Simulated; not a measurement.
# V_F-Lu_Mg (+2) in a 72-atom cell of MgF2 (P4_2/mnm), part 2 of 2

Aim: the structure, spin and electronic states of V_F-Lu_Mg in MgF2 (P4_2/mnm) with charge +2. The model is a cell of 72 host atoms with 1 site emptied and Lu put on another atom's site.

Plane-wave PAW DFT, PBEsol; relaxation and single points of a defect supercell at fixed charge in a uniform background.

So far: The structure; Geometry, PBEsol.

## Step 2: Geometry, PBEsol (continued)

Level of this step: plane-wave PAW DFT, PBEsol; relaxation of all atoms of a defect supercell at fixed charge in a uniform background; PAW set soft_1.

The steps of the relaxation:

```csv
step,energy less that of the first step (eV),largest force component (eV/Å)
1,0.0000,1.9869
2,-1.1585,0.9103
3,-1.6536,0.1638
4,-1.6448,0.3315
5,-1.6655,0.0498
6,-1.6673,0.0070
```

Relaxation step 4 was tried and not accepted.

The atoms that moved most (Å, from the sites as typed, ahead of the random displacement, the mean shift of all atoms taken out):

```csv
atom,dx,dy,dz,length
Lu25,0.100,-0.098,0.000,0.140
F32,0.039,0.021,0.108,0.116
F27,0.039,0.021,-0.108,0.116
F34,-0.020,-0.039,0.107,0.115
F28,-0.021,-0.039,-0.106,0.115
Mg61,0.052,-0.051,-0.043,0.085
Mg67,0.051,-0.052,0.043,0.084
Mg19,-0.002,0.002,-0.082,0.082
```

The largest force component ends at 0.0070 eV/Å, within the tolerance of 0.02 eV/Å. The energy fell by 1.67 eV, counted from the randomly displaced start.

Neighbours of the ideal centre at the end:

```csv
atom,distance (Å)
Lu25,0.855
F27,2.328
F32,2.328
F34,2.330
F28,2.330
Mg67,2.836
Mg61,2.837
F29,3.003
```

## Step 3: Levels and charges at this geometry

Defect states can disperse in a cell of this size, so the energy is taken again at a 2×2×2 shifted mesh, on the relaxed structure. This run also reports how far each state near the gap is spread, and the spin density at the nuclei.

The sampling is now a 2×2×2 shifted mesh.

Contents of qp2_M2.point/input.yaml:

```yaml
crystal:
  checkpoint: "../qp2_M2.relax.run"
  host: checkpoint
total_charge: 2
basis:
  ecutwfc: 420
  xc_grid: 2
hamiltonian:
  xc: pbesol
  pseudopotentials: { kind: paw, paw: { folder: soft_1 }, xc_functional: pbe }
kpoints:
  mp_grid: { grid: [2, 2, 2], shift: [0.5, 0.5, 0.5] }
magnetization:
  spin_polarized: true
  initial_magnetization: 2
  spin_locking: { lock_magnetization: hard }
scf:
  occupations: { method: fermi_dirac, width: 0.01 }
  max_iter: 80
output:
  forces: true
  eigenvalues: true
  charged_corrections:
    epsilon: [2.03, 2.03, 2.06]
    static_epsilon: [5.73, 5.73, 4.84]
    defect_position: [0.325866, 0.674134, 0.5]
  eigenstates: { localisation: true }
  populations: true
  efg: {}
checkpoint:
  read: "../qp2_M2.relax.run"
  write: "../qp2_M2.point.run"
  compress: false
  write_wavefunctions: false
  write_every: 100000
```

Launch:

```console
$ dft run input.yaml --threads 4 --pin off --max-ram 15073MiB --backend cpu --events-out ev --progress --plain --runs-dir out
```

Numbers of over 12 decimals in the logs are rounded to 6 here.

Output:

```text
[...]
crystal.checkpoint: the structure is that of <dir>, a `relax` run, at its step 6: its result, under pbesol at a charge of 2 e; 71 atoms read, 0 with a starting moment; crystal.structure_sha256 for this input is
Lu: projections on atomic orbitals take those of the free atom [Kr 4d10] 4f14 5s2 5p6 5d1 6s2, of charge +0.00 (hamiltonian.pseudopotentials.projection_atoms); the dataset's partial waves leave at most 4.6e-5 of an orbital's norm unspanned inside its sphere
Lu: output.efg is read without spin–orbit coupling, which moves field gradients at and beside such atoms by some per cent and up to a factor of two; PAW files take it under magnetization.noncollinear and magnetization.spin_orbit
[...]
Crystal: 71 atoms, lattice volume = 791.292 Å³
Basis set: ecut = 420 eV, 15483 PW (Γ), exchange–correlation on 128×128×128 points (8 copies of the dense FFT grid, shifted against one another)
Bands: 363, of which v1, the nominal top of the filled ones, is band 291 counted from 1 (290 counted from 0)
Symmetry: 1 space group operations
[...]
k-points: 4 of 8 (time reversal used)
[...]
Stability of the state it starts from, as read at its close in the collinear treatment: not read negative (Ritz values of 1 − χ₀K, real part plus size of imaginary part, from 1.0 to 1.2, by its mixing steps under no symmetry); [...]
Starting moments: Σ|m| = 2 μB on 71 of 71 sites; this step starts from the density that it was given
[...]
iter 1 solved again at ethr=1.93e-7 eV; its pass at ethr=3.10e-3 eV (dr2=1.12e-3 eV) is discarded
[...]
SCF iter  11: F=-96336.610237 eV  HF=-96336.610237 eV  |F-HF|=7.71e-10  |Δ(HF+E_count)|=  1.46e-10  Δρ=3.18e-7 (↑1.65e-7 ↓3.18e-7)  dr2=1.32e-9  dr2_m=8.85e-11  M=2.000 μB ∫|m|=2.069 μB  ethr=1.52e-12  ⟨swp⟩=2.0  Hψ=5080  notcnv=0
SCF 1 converged in 11 iterations: F = -96336.610237 eV  dr2 = 1.32e-9
[...]
SCF converged after 11 iterations
[...]
Magnetization: 2.0000 μB (292.0000 up, 290.0000 down)
Absolute magnetization: 2.0646 μB (∫|ρ↑−ρ↓|, with the PAW one-centre terms)
[...]
Per-site moments (μB) at R_I (Å): [(-7.241534514204281e-5, 0.819439), (-0.000305444, 0.819416), (0.035574, 0.820488), [... 68 left out ...]
Free energy (F): -96336.610237 eV
[...]
Internal energy: -96336.610181 eV  (E = F + TS)
E sigma→0 (E₀):  -96336.610209 eV
Entropy (-TS):   -0.000056 eV (-0.001 meV/atom)
Fermi energy:    4.731917 (↑ 8.460453, ↓ 2.303931) eV
[...]
--- Forces (eV/Å), atoms counted from 1 ---
  atom   1  Mg    -0.00171487     0.00130329     0.00705087
  atom   2  Mg    -0.00233974     0.00122288    -0.00038101
  [... 19 atoms left out ...]
  atom  22  F      0.00291187    -0.00126560     0.00011189
  [... 2 atoms left out ...]
  atom  25  Lu    -0.00791997     0.00449113    -0.00122424
  [... 1 atom left out ...]
  atom  27  F     -0.00173507     0.00156862    -0.00289136
  atom  28  F      0.00321462     0.00534459    -0.00176380
  atom  29  F      0.00225834    -0.00146716     0.00109397
  [... 2 atoms left out ...]
  atom  32  F     -0.00603595    -0.00255577     0.00208562
  atom  33  F      0.00055676    -0.00307127    -0.00151068
  atom  34  F     -0.00061331     0.00262052     0.00304547
  [... 26 atoms left out ...]
  atom  61  Mg     0.00020176    -0.00649820    -0.00163831
  [... 5 atoms left out ...]
  atom  67  Mg     0.00868000    -0.00079131     0.00239177
  [... 4 atoms left out ...]
  max |Σ_I F_I| component: 3.92e-6 eV/Å
--- PAW observables at the nuclei: V_zz in 10²¹ V/m², potentials from the cell's mean, atoms counted from 1 ---
  [... 42 lines on atoms farther from the defect left out ...]
  atom  22  F  V_zz =    -4.501714   η = 0.3760   by run symmetry: allowed
            electrostatic potential = -735.818851 V   contact ρ = 3115.057223 e/Å³   contact ρ_s (e/Å³): all electrons +0.181098, valence +0.230516
  [... 4 lines on atoms farther from the defect left out ...]
  atom  25  Lu V_zz =   -22.167524   η = 0.2385   by run symmetry: allowed
[...]
atom  27  F  V_zz =    -4.059441   η = 0.6513   by run symmetry: allowed
[...]
atom  28  F  V_zz =    -4.061603   η = 0.6507   by run symmetry: allowed
[...]
atom  29  F  V_zz =    -4.641042   η = 0.4859   by run symmetry: allowed
[...]
atom  32  F  V_zz =    -4.057745   η = 0.6532   by run symmetry: allowed
[...]
atom  33  F  V_zz =    -4.501599   η = 0.3754   by run symmetry: allowed
[...]
atom  34  F  V_zz =    -4.062755   η = 0.6501   by run symmetry: allowed
[...]
atom  61  Mg V_zz =    +1.209615   η = 0.1617   by run symmetry: allowed
[...]
atom  67  Mg V_zz =    +1.208259   η = 0.1633   by run symmetry: allowed
[...]
F Makov-Payne    = n/a  (the rows are of the electrons' constant alone; dft place-levels tells what screens the charge)
[...]
--- Band table (eV; the first three rows and the last of 8) ---
[...]
[... further k-points left out ...]
--- Löwdin populations: 71 sites ---
  site symbol       q [e]    m [muB]
     0     Mg      8.3388    -0.0003
     1     Mg      8.3391    -0.0005
  [... 19 atoms left out ...]
    21      F      7.7534     0.0245
  [... 2 atoms left out ...]
    24     Lu     23.9680     0.4597
  [... 1 atom left out ...]
    26      F      7.5884     0.0036
    27      F      7.5885     0.0037
    28      F      7.6153     0.0356
  [... 2 atoms left out ...]
    31      F      7.5884     0.0037
    32      F      7.7534     0.0245
    33      F      7.5885     0.0036
  [... 26 atoms left out ...]
    60     Mg      8.4268     0.1125
  [... 5 atoms left out ...]
    66     Mg      8.4269     0.1127
  [... 4 atoms left out ...]
  spilling = 0.004221 (of n_electrons = 582.000000)
```

Wall time 3.8 min (4 threads of Arm Neoverse V2, shared host); peak memory 5.5 GiB.

Under PBEsol at a 2×2×2 shifted mesh the largest force component on this structure is 0.01 eV/Å.

From eigenstates.tsv, first k-point; energies on the run's zero. The participation number counts the atoms that a state is spread over, of 71; bands count from 0.

```csv
spin,band,energy (eV),occupation,participation,largest share on,share
down,284,2.103,1.00,30.7,F5,0.06
down,285,2.120,1.00,28.9,F17,0.07
down,286,2.150,1.00,5.4,Lu25,0.41
down,287,2.154,1.00,21.7,F40,0.12
down,288,2.185,1.00,35.7,F45,0.07
down,289,2.229,1.00,22.6,Lu25,0.11
down,290,2.385,0.00,40.1,F40,0.04
down,291,8.639,0.00,8.9,Lu25,0.25
down,292,10.256,0.00,23.8,Lu25,0.17
down,293,10.421,0.00,3.8,Lu25,0.50
down,294,10.546,0.00,2.9,Lu25,0.57
up,286,2.074,1.00,27.1,F40,0.10
up,287,2.098,1.00,14.0,Lu25,0.23
up,288,2.114,1.00,29.3,Lu25,0.08
up,289,2.160,1.00,6.8,Lu25,0.36
up,290,2.301,1.00,42.7,F6,0.03
up,291,7.076,1.00,6.5,Lu25,0.29
up,292,9.842,0.00,4.8,Lu25,0.43
up,293,10.014,0.00,5.1,Lu25,0.43
up,294,10.289,0.00,9.0,Lu25,0.32
up,295,10.515,0.00,4.5,Lu25,0.45
up,296,11.142,0.00,46.4,Lu25,0.07
```

Under PBEsol at the first k-point of a 2×2×2 shifted mesh, the highest filled state is spin up, spread over 6 of 71 atoms, and the lowest empty one, 4.69 eV below it, is spin down, spread over 40 of 71 atoms.

Löwdin populations of the atoms near the centre, and their excess over far atoms of the same element, which can also hold differences between inequivalent host sites (the log counts sites from 0):

```csv
atom,distance from the centre (Å),electrons,excess
Lu25,0.85,23.968,-
F27,2.33,7.588,-0.164
F32,2.33,7.588,-0.164
F34,2.33,7.589,-0.164
F28,2.33,7.588,-0.164
Mg67,2.84,8.427,0.088
Mg61,2.84,8.427,0.088
F29,3.00,7.615,-0.138
```

The largest moments in the atoms' spheres: Lu25 0.05, F56 0.04, F5 0.04, F40 0.04, F58 0.04, F38 0.04 μB.

Isotropic hyperfine couplings from the contact spin densities (Fermi contact term with core polarisation, no dipolar part), the largest:

```csv
atom,isotope,distance from the centre (Å),contact spin density (e/Å³),A (MHz)
Lu25,175Lu,0.85,21.9,828.1
F47,19F,3.56,0.440,137.0
F29,19F,3.00,0.346,107.8
F64,19F,3.38,0.263,81.8
F15,19F,3.39,0.262,81.8
F70,19F,3.39,0.262,81.8
F9,19F,3.39,0.262,81.7
F33,19F,3.22,0.181,56.5
F22,19F,3.22,0.181,56.5
F34,19F,2.33,0.116,36.1
```

From the caveats of place-levels on the PBEsol run of this state at a 2×2×2 shifted mesh, each cut to its opening words:

- charge +2 (2 μB): it parts from the run at its places by a charge that spreads by about 2.6 Å along one vector (1.6 Å or more is wide), by its potential at epsilon [2.03, 2.03, [...]
- charge +2 (2 μB): its alignment with the host at atomic sites is doubtful: the mean over the far sites moves by +0.1167 eV from their farther parts to their nearer, more than [...]
- charge +2 (2 μB): its displacements don't fall off away from the defect: farther atoms stand 0.018 Å off the host's places
- charge +2 (2 μB): its moments are held at its close (magnetization.spin_locking), by a field of 2.348 eV a Bohr magneton, and its energy and levels are of the state that this [...]

## Step 4: Results

```yaml
charge: +2
total_moment: 2.00 μB, locked in the input
energy_over_the_lowest_state_of_this_charge_uncorrected: 5.07 eV
energy_gained_in_the_first_finished_relaxation_of_this_state_as_set_up: 1.67 eV, from the randomly displaced start
largest_displacement_from_the_ideal_sites: 0.14 Å
atoms_nearest_to_the_centre: Lu 0.85, F 2.33, F 2.33, F 2.33, F 2.33, Mg 2.84, Mg 2.84 Å
highest_filled_state_at_the_first_k_point: spin up, spread over 6 of 71 atoms
lowest_empty_state_at_the_first_k_point: 4.69 eV below it, spin down, spread over 40 of 71 atoms
```

In words: At charge +2 the cell relaxes by 1.67 eV from its start (a figure that depends in part on that start) in its first finished relaxation; after the last one (PBEsol) atoms stand up to 0.14 Å from the ideal sites; at the first k-point the highest filled state is spread over 6 of 71 atoms and the lowest empty one lies 4.69 eV below it. place-levels (PBEsol) holds charge +2 at 0 μB (lowest) and 2 μB (4.72 eV over the lowest), and puts (+3/+2) at 0.00 eV (with band filling) and (+2/+1) at 3.91 eV above the valence top, with a gap of 6.89 eV. Another run of this charge, with another spin or start, lies 5.07 eV lower under PBEsol at a 2×2×2 shifted mesh, so this is not the ground state. The energy fell by 1.667 eV from the randomly displaced start; against the sites as typed, Lu25 ends farthest off, by 0.14 Å, once the mean shift is taken out. Under PBEsol the spin or a carrier reads as spread out; as far as it is, those hyperfine couplings shrink as the cell grows and aren't those of a centre alone. Keep in mind: PBEsol makes the gap too small and tends to spread out bound carriers; spin–orbit coupling, which can matter with heavy atoms, is left out.

[Logs are printed without paths, hosts, clocks, repeated set-up lines and the standing remarks that a program may print on its own settings, such as how far it seeks lower states.]

[Hosts, paths, dates, database ids (printed as entryN), source tags and the programs' standing remarks are cut or masked in the printed files.]

[A defect's name tells the site on which it was built; relaxed atoms can leave that site.]

[For some hosts the program warned that the k-mesh of the response run may be too coarse for force constants and the static dielectric constant; such warnings are not shown here.]
